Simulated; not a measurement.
# Deformation potentials of Bi2Te2PbS2 (R-3m) by GW, part 4 of 4

Aim: how the gap of Bi2Te2PbS2 (R-3m) follows strain, by a semilocal functional, a hybrid and G0W0.

A semilocal functional, HSE06 and G0W0, plane waves, PAW. Known limits of the many-body steps: not at the basis limit; model gap, bands may invert with spin-orbit coupling; mesh may overstate the screening; no spin-orbit coupling.

So far. Step 20 (Biaxial in xy -2.0 %: G0W0): The gap on the mesh goes from 0.34 eV to 0.63 eV, a correction of +0.29 eV. The program marks an edge row as in doubt. Between the two edge states, bare exchange in place of the xc potential would open the gap by 2.84 eV, and correlation takes back 2.56 eV. Step 21 (Biaxial in xy -2.0 %: HSE06): The gap stands +0.38 eV against PBE.

### Step 22. Uniaxial along x -2.0 %: relaxing the ions

This step: DFT, PBE, plane waves, PAW; PAW set soft_1.

The cell differs from the one that the last finished run ended in (α 17.6 → 17.9°, β 17.6 → 17.9°; other edges change by under 0.2 %).

input.yaml reads:

```yaml
crystal:
  lattice:
    - [2.092349, 1.2326716922, 13.4709566667]
    - [-2.092349, 1.2326716922, 13.4709566667]
    - [0.0, -2.4653433845, 13.4709566667]
  atoms:
    - { symbol: Bi, position: [0.5814770146, 0.5814770146, 0.5814770146] }
    - { symbol: Bi, position: [0.4185229854, 0.4185229854, 0.4185229854] }
    - { symbol: Te, position: [0.8705969338, 0.8705969338, 0.8705969338] }
    - { symbol: Te, position: [0.1294030662, 0.1294030662, 0.1294030662] }
    - { symbol: Pb, position: [0.0, 0.0, 0.0] }
    - { symbol: S, position: [0.2914158069, 0.2914158069, 0.2914158069] }
    - { symbol: S, position: [0.7085841931, 0.7085841931, 0.7085841931] }
kpoints:
  mp_grid: { grid: [6, 6, 6] }
hamiltonian:
  xc: pbe
  pseudopotentials: { kind: paw, paw: { folder: soft_1 } }
scf:
  occupations: { method: fermi_dirac, width: 0.02 }
relax:
  f_tol: 0.01
```

The run is started by

```
$ dft run input.yaml --threads 2 --pin off --max-ram 92160MiB --backend cuda --events-out ev --progress --plain --runs-dir out --devices 1 --max-vram 13GiB
```

Numbers of over 12 decimals in the logs are rounded to 6 here.

Output:

```text
[...]
GPUs: using 1 of 1 available (devices: 1).
[...]
GPU FFT provider: cuFFT
GPU libraries: cuBLAS 13.8.2, cuFFT 12.4.0, cuSOLVER 12.3.4
Crystal: 7 atoms, lattice volume = 208.464 Å³
Basis set: ecut = 420 eV, 4027 PW (Γ), FFT grids on a1−a2, a1−a3, a1, exchange–correlation on 60×60×192 points (8 copies of the dense FFT grid, shifted against one another)
[...]
F+E_penalty+E_count = -52474.02608221 eV   max|allowed force component| = 1.931e-3 eV/Å
  atoms:
    - { symbol: Bi, position: [0.579493, 0.579493, 0.584207] }
    - { symbol: Bi, position: [0.420507, 0.420507, 0.415793] }
    - { symbol: Te, position: [0.865918, 0.865918, 0.877533] }
    - { symbol: Te, position: [0.134082, 0.134082, 0.122467] }
[...]
- { symbol: S, position: [0.290326, 0.290326, 0.292945] }
    - { symbol: S, position: [0.709674, 0.709674, 0.707055] }
[key lines of the parts left out:]
SCF converged after 6 iterations
Free energy (F): -52474.026082 eV
Fermi energy:    8.946216 eV
```

Wall time 51 s (1 × NVIDIA H100 80GB HBM3 (shared by 6 runs) with 2 threads of AMD EPYC 7R13 (Zen 3), shared host); peak memory 1 GiB.

Relaxation path:

```csv
step,energy less that of the first step (eV),largest force component (eV/Å)
1,0.0000,0.1281
2,-0.0010,0.1264
3,-0.0048,0.0132
4,-0.0050,0.0100
5,-0.0050,0.0019
```

The run keeps the 4 symmetry operations that it works with, so distortions that break them were not tested.

The atoms that moved most (Å):

```
atom     dx      dy      dz  length
 Te4  0.000   0.029   0.033   0.043
 Te3  0.000  -0.029  -0.033   0.043
 Bi2  0.000   0.012   0.017   0.020
 Bi1  0.000  -0.012  -0.017   0.020
  S7  0.000   0.006   0.009   0.011
  S6  0.000  -0.006  -0.009   0.011
```

Final coordinates:

```cif
data_structure
_symmetry_space_group_name_H-M 'P 1'
_symmetry_Int_Tables_number 1
_cell_length_a 13.6881
_cell_length_b 13.6881
_cell_length_c 13.6947
_cell_angle_alpha 17.853
_cell_angle_beta 17.853
_cell_angle_gamma 17.585
_cell_volume 208.46
loop_
_atom_site_label
_atom_site_type_symbol
_atom_site_fract_x
_atom_site_fract_y
_atom_site_fract_z
_atom_site_occupancy
Bi1 Bi 0.57949 0.57949 0.58421 1
Bi2 Bi 0.42051 0.42051 0.41579 1
Te3 Te 0.86592 0.86592 0.87753 1
Te4 Te 0.13408 0.13408 0.12247 1
Pb5 Pb 0.00000 0.00000 0.00000 1
S6 S 0.29033 0.29033 0.29295 1
S7 S 0.70967 0.70967 0.70705 1
```

### Step 23. Uniaxial along x -2.0 %: PBE

input.yaml reads:

```yaml
crystal:
  lattice:
    - [2.092349, 1.2326716922, 13.4709566667]
    - [-2.092349, 1.2326716922, 13.4709566667]
    - [0.0, -2.4653433845, 13.4709566667]
  atoms:
    - { symbol: Bi, position: [0.5794925049, 0.5794925049, 0.5842065776] }
    - { symbol: Bi, position: [0.4205074951, 0.4205074951, 0.4157934224] }
    - { symbol: Te, position: [0.8659175713, 0.8659175713, 0.8775329561] }
    - { symbol: Te, position: [0.1340824287, 0.1340824287, 0.1224670439] }
    - { symbol: Pb, position: [0.0, 0.0, 0.0] }
    - { symbol: S, position: [0.2903256104, 0.2903256104, 0.2929452992] }
    - { symbol: S, position: [0.7096743896, 0.7096743896, 0.7070547008] }
kpoints:
  mp_grid: { grid: [6, 6, 6] }
  band_path:
    path:
      - [0.0, 0.0, 0.0]
      - [0.5, 0.5, 0.5]
      - [0.82775112, 0.17224888, 0.5]
      - [0.5, -0.17224888, 0.17224888]
      - [0.5, 0.0, 0.0]
      - [0.33612444, -0.33612444, 0.0]
      - [0.66387556, 0.0, 0.33612444]
      - [0.5, 0.0, 0.5]
    npoints: 1
hamiltonian:
  xc: pbe
  pseudopotentials: { kind: paw, paw: { folder: soft_1 } }
scf:
  occupations: { method: fermi_dirac, width: 0.02 }
  n_extra_bands: 6
output:
  eigenvalues: true
  forces: true
  stress: true
```

Output:

```text
[...]
GPUs: using 1 of 1 available (devices: 1).
[...]
GPU FFT provider: cuFFT
GPU libraries: cuBLAS 13.8.2, cuFFT 12.4.0, cuSOLVER 12.3.4
Crystal: 7 atoms, lattice volume = 208.464 Å³
Basis set: ecut = 420 eV, 4027 PW (Γ), FFT grids on a1−a2, a1−a3, a1, exchange–correlation on 60×60×192 points (8 copies of the dense FFT grid, shifted against one another)
[...]
k-point 0: bands = [... 40 lower, 7.8158, 7.8952, 7.9767, 8.2962, 9.6233, 10.0617, 10.3238, 10.3906, ... 2 higher]
  k-point 1: bands = [... 40 lower, 7.5256, 7.8702, 7.8981, 8.4648, 9.8231, 10.5030, 10.5213, 10.9407, ... 2 higher]
  k-point 2: bands = [... 40 lower, 7.3167, 7.4233, 7.4490, 8.0002, 10.2894, 10.6741, 10.9762, 11.3750, ... 2 higher]
  k-point 67: bands = [... 40 lower, 7.7507, 7.8748, 8.0311, 8.7827, 9.1097, 10.0933, 10.1502, 10.3288, ... 2 higher]
[key lines of the parts left out:]
SCF converged after 9 iterations
Free energy (F): -52474.026082 eV
Fermi energy:    8.946211 eV
P = ⅓ Tr σ = 1.8020 GPa (18.020 kbar)
```

Elapsed: 15 s, on 1 × NVIDIA H100 80GB HBM3 (shared by 6 runs) with 2 threads; peak memory 1 GiB.

Numbers from this step:

| Item | Value |
| --- | --- |
| pressure | 1.802 GPa |
| gap | 0.3271 eV |
| valence top at | T |
| conduction bottom at | T |
| least direct gap | 0.3271 eV |

The gap is direct, at (0.500, 0.500, 0.500).

### Step 24. Uniaxial along x -2.0 %: G0W0

This step: G0W0 on PBE, plane waves, PAW; PAW set soft_1.

input.yaml, the sections that differ from step 23:

```yaml
kpoints:
  mp_grid: { grid: [4, 4, 4] }
scf:
  occupations: { method: fixed }
gw:
  n_empty_bands: 800
  ecut_chi: 140
  qp_bands: [v2, c2]
  qp_kpoints: band_edges
  screening: { model: contour_deformation }
# crystal, hamiltonian: as in step 23
# output: removed
```

Output:

```text
GPUs: using 1 of 1 available (devices: 1).
[...]
GPU FFT provider: cuFFT
GPU libraries: cuBLAS 13.8.2, cuFFT 12.4.0, cuSOLVER 12.3.4
Crystal: 7 atoms, lattice volume = 208.464 Å³
Basis set: ecut = 420 eV, 4027 PW (Γ)
Bands: 53, of which v1, the nominal top of the filled ones, is band 44 counted from 1 (43 counted from 0)
Symmetry: 4 space group operations
[...]
k-points: 24 of 64
[...]
11    44      8.5205   -14.2797    -0.2282   -14.1126  0.7686     8.1591     8.1251  root ?
[...]
23    43      8.0377   -15.8135     1.1238   -14.2105  0.7559     7.5346     7.5585  root
    23    44      8.7810   -15.2218    -0.1809   -14.9903  0.7730     8.3909     8.3686  root
    23    45      9.1099    -9.5759    -2.7924   -12.2473  0.7946     8.9884     8.9890  root
    23    46     10.0947    -9.5751    -3.3528   -12.8829  0.7777    10.0497    10.0497  root
[key lines of the parts left out:]
SCF converged after 9 iterations
Free energy (F): -52474.030309 eV
Fermi energy:    8.780995 eV
```

Run time: 6.8 min. Hardware: 1 × NVIDIA H100 80GB HBM3 (shared by 6 runs) with 2 threads; peak memory 5.1 GiB.

Numbers from this step:

- bands summed: 844
- RPA ε∞ on this mesh (eigenvalues): 20.66, 20.85, 34.57
- plane waves in the screening matrix: 761
- G0W0 gap on the mesh: 0.6204 eV
- k of the valence top: -0.5, -0.5, -0.5
- k of the conduction bottom: -0.5, -0.5, -0.5
- starting gap on the mesh: 0.3289 eV
- least direct G0W0 gap on the computed points: 0.6204 eV

The gap on the mesh goes from 0.33 eV to 0.62 eV, a correction of +0.29 eV. Between the two edge states, bare exchange in place of the xc potential would open the gap by 2.90 eV, and correlation takes back 2.61 eV.

### Step 25. Uniaxial along x -2.0 %: HSE06

This step: DFT, HSE06, plane waves, PAW; PAW set soft_1.

input.yaml, as its differences from that of step 24:

```diff
@@ -15,4 +15,15 @@
   mp_grid: { grid: [4, 4, 4] }
+  band_path:
+    path:
+      - [0.0, 0.0, 0.0]
+      - [0.5, 0.5, 0.5]
+      - [0.82775112, 0.17224888, 0.5]
+      - [0.5, -0.17224888, 0.17224888]
+      - [0.5, 0.0, 0.0]
+      - [0.33612444, -0.33612444, 0.0]
+      - [0.66387556, 0.0, 0.33612444]
+      - [0.5, 0.0, 0.5]
+    npoints: 1
 hamiltonian:
-  xc: pbe
+  xc: hse06
   pseudopotentials: { kind: paw, paw: { folder: soft_1 } }
@@ -20,7 +31,4 @@
   occupations: { method: fixed }
-gw:
-  n_empty_bands: 800
-  ecut_chi: 140
-  qp_bands: [v2, c2]
-  qp_kpoints: band_edges
-  screening: { model: contour_deformation }
+  n_extra_bands: 6
+output:
+  eigenvalues: true
```

Output:

```text
[...]
GPUs: using 1 of 1 available (devices: 1).
[...]
GPU FFT provider: cuFFT
GPU libraries: cuBLAS 13.8.2, cuFFT 12.4.0, cuSOLVER 12.3.4
Crystal: 7 atoms, lattice volume = 208.464 Å³
Basis set: ecut = 420 eV, 4027 PW (Γ), FFT grids on a1−a2, a1−a3, a1
Bands: 50, of which v1, the nominal top of the filled ones, is band 44 counted from 1 (43 counted from 0)
Symmetry: 4 space group operations
[...]
k-points: 24 of 64
[...]
Fermi energy:    8.518684 eV
[...]
--- Band table (eV; the first three rows and the last of 24) ---
  k-point 0: bands = [... 40 lower, 7.3828, 7.5517, 7.5777, 8.0643, 9.7036, 10.2137, 10.4742, 10.5407, ... 2 higher]
  k-point 1: bands = [... 40 lower, 6.8981, 7.1826, 7.3901, 7.9112, 10.2920, 10.5341, 10.9441, 11.6268, ... 2 higher]
  k-point 2: bands = [... 40 lower, 6.7125, 6.7179, 6.9457, 7.5497, 10.1777, 10.7769, 11.0751, 11.3435, ... 2 higher]
  k-point 23: bands = [... 40 lower, 7.2994, 7.4344, 7.5994, 8.5187, 9.2328, 10.2247, 10.2802, 10.5040, ... 2 higher]
[key lines of the parts left out:]
Free energy (F): -52494.423077 eV
```

Wall time 79 s (1 × NVIDIA H100 80GB HBM3 (shared by 6 runs) with 2 threads); peak memory 2.4 GiB.

Numbers from this step:

```
gap                  : 0.7141 eV
valence top at       : T
conduction bottom at : T
least direct gap     : 0.7141 eV
```

The gap stands +0.39 eV against PBE.

### Step 26. Gaps under strain

Gaps in eV; G0W0 is the start's gap plus the shift on one mesh and one count of bands for all cells.

```
                 strain   PBE  G0W0@PBE  HSE06  change, PBE  change, G0W0@PBE  change, HSE06
             unstrained  0.34      0.63   0.74            -                 -              -
     hydrostatic +0.5 %  0.37      0.67   0.78       +0.032            +0.031         +0.040
     hydrostatic -1.0 %  0.28      0.57   0.65       −0.063            −0.061         −0.082
uniaxial along z -3.0 %  0.15      0.41   0.51       −0.189            −0.227         −0.226
   biaxial in xy -2.0 %  0.34      0.63   0.72       +0.003            −0.003         −0.012
uniaxial along x -2.0 %  0.33      0.62   0.71       −0.013            −0.014         −0.022
```

### Step 27. What came out

| Item | Value |
| --- | --- |
| unstrained | PBE 0.34, G0W0@PBE 0.63, HSE06 0.74 eV |
| hydrostatic +0.5 % | PBE 0.37, G0W0@PBE 0.67, HSE06 0.78 eV |
| hydrostatic -1.0 % | PBE 0.28, G0W0@PBE 0.57, HSE06 0.65 eV |
| uniaxial along z -3.0 % | PBE 0.15, G0W0@PBE 0.41, HSE06 0.51 eV |
| biaxial in xy -2.0 % | PBE 0.34, G0W0@PBE 0.63, HSE06 0.72 eV |
| uniaxial along x -2.0 % | PBE 0.33, G0W0@PBE 0.62, HSE06 0.71 eV |

What this shows: Hydrostatic +0.5 %: the G0W0@PBE gap changes by +0.03 eV. Hydrostatic -1.0 %: the G0W0@PBE gap changes by −0.06 eV. Uniaxial along z -3.0 %: the G0W0@PBE gap changes by −0.23 eV. Biaxial in xy -2.0 %: the G0W0@PBE gap changes by under 0.03 eV, which these settings can't resolve. The slope for hydrostatic strain is +0.061 eV for each per cent, between hydrostatic -1.0 % and hydrostatic +0.5 %. The slope for uniaxial z strain is +0.076 eV for each per cent, between uniaxial along z -3.0 % and unstrained. PBE misses the unstrained G0W0@PBE gap by −0.29 eV but its changes by 0.038 eV at most. HSE06 misses the unstrained G0W0@PBE gap by +0.10 eV but its changes by 0.021 eV at most. Levels are read on the mesh, at the zone's corners and at the band edges found on the unstrained path, so a valley that moves off them is missed. The count of screening plane waves jumps between cells, which leaves noise of a few hundredths of an eV in G0W0. Where an edge is built on 6p states of lead, bismuth or thallium, scalar-relativistic gaps usually stand too wide, by a few tenths to over one eV. With atoms this heavy and so narrow a gap, spin-orbit coupling can invert the bands. These scalar-relativistic gaps are then model values, not to be set against experiment, and a spin-orbit change taken from DFT can't simply be added. For the PBE start: The RPA ε∞ on this mesh reaches over 25; with a narrow direct gap a coarse mesh can overstate it, and the correction is then too small. The program marks a band-edge row as in doubt, so the gap is less sure than its digits.

[Paths, hosts, dates, memory and timing lines, banners, echoed tables and standing remarks are left out of the program output.]

[Logs are printed without paths, hosts, clocks, repeated set-up lines and the standing remarks that a program may print on its own settings, such as how far it seeks lower states.]

[Runs of the session that timed out or met a known fault of the program may be left out.]

[Cells called generated may have been cut or substituted from an entry of the Crystallography Open Database or the Materials Project.]

[Hosts, paths, dates, database ids (printed as entryN), source tags and the programs' standing remarks are cut or masked in the printed files.]
